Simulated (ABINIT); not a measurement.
TlBr (Fm-3m), treated twice.

Symmetry: Fm-3m, No. 225, cubic system. Conventional cell: a = 6.684 Å, b = 6.684 Å, c = 6.684 Å, α = 90.00°, β = 90.00°, γ = 90.00°. Nearest to Tl lie 6 Br at 3.34 Å. Br has 6 Tl at 3.34 Å nearest. Farther neighbours and most contacts between anions are not listed.

```
Tl Br
1.0
     0.00000    3.34204    3.34204
     3.34204    0.00000    3.34204
     3.34204    3.34204    0.00000
Tl Br
1 1
Direct
  0.00000 0.00000 0.00000
  0.50000 0.50000 0.50000
```

The cell and positions are those that the Materials Project relaxed with its own functionals (PBE, PBE+U or r2SCAN), kept fixed. This is not the form that TlBr usually takes at ambient conditions. Spin-orbit coupling is left out unless a run names it.

The first (ABINIT, G0W0 on LDA, norm-conserving files, 4×4×4 mesh, 75 bands, screening to 108.8 eV, Godby-Needs plasmon pole) moved the gap on the mesh from 1.96 eV to 3.66 eV.

What gap does the second give (ABINIT, QSGW on LDA, norm-conserving files, 4×4×4 mesh, 75 bands, screening to 108.8 eV, Godby-Needs plasmon pole, carried to self-consistency)?

4.30 eV, that is +0.64 eV from the first. Updating levels and orbitals weakens the screening, and without vertex terms the gap overshoots.

Where an edge is built on 6p states of lead, bismuth or thallium, scalar-relativistic gaps usually stand too wide, by a few tenths to over one eV.

In the updated screening the q = 0 part is built from Kohn-Sham bands under a rigid shift, the other q from the quasiparticle levels.

Wall times in the study that this comes from, which may hold more runs than are used here (ABINIT, LDA, TlBr, 2 atoms, cutoff 34 Ha), all on 4 MPI ranks of Intel Xeon Platinum 8259CL at 2.50GHz (Skylake/Cascade Lake), shared host:

| run | k-mesh | bands | screening cutoff | frequencies | runs | wall time |
| --- | --- | --- | --- | --- | --- | --- |
| SCF | 6×6×6 | – | – | – | 1 | 44 s |
| states at fixed density | 4×4×4 | 81 | – | – | 1 | 53 s |
| screening | 4×4×4 | 75 | 4 Ha | plasmon pole | 1 | 67 s |
| G0W0 self-energy | 4×4×4 | 75 | 4 Ha | plasmon pole | 1 | 18 s |
| QSGW self-energy, one cycle | 4×4×4 | 75 | 4 Ha | plasmon pole | 8 | 8 to 8.6 min each |
| screening, one cycle | 4×4×4 | 75 | 4 Ha | plasmon pole | 14 | 14 to 63 s each |

Each time is that of one step. Some steps read the files of earlier runs, which need not all be listed here.

[Paths, hosts, dates, memory and timing lines, banners, echoed tables and standing remarks are left out of the program output.]

[Logs are printed without paths, hosts, clocks, repeated set-up lines and the standing remarks that a program may print on its own settings, such as how far it seeks lower states.]

[Runs of the session that timed out or met a known fault of the program may be left out.]

[Hosts, paths, dates, database ids (printed as entryN), source tags and the programs' standing remarks are cut or masked in the printed files.]

[G0W0 gaps are taken among the corrected bands and points alone; a level outside them can change the order at an edge.]

[Where the unnamed code stands beside ABINIT at settings called matched, ABINIT's density can come from a denser mesh and the files from another edition; pairs whose starting gaps differed by over 0.03 eV were left out, so agreement reads better than it is.]
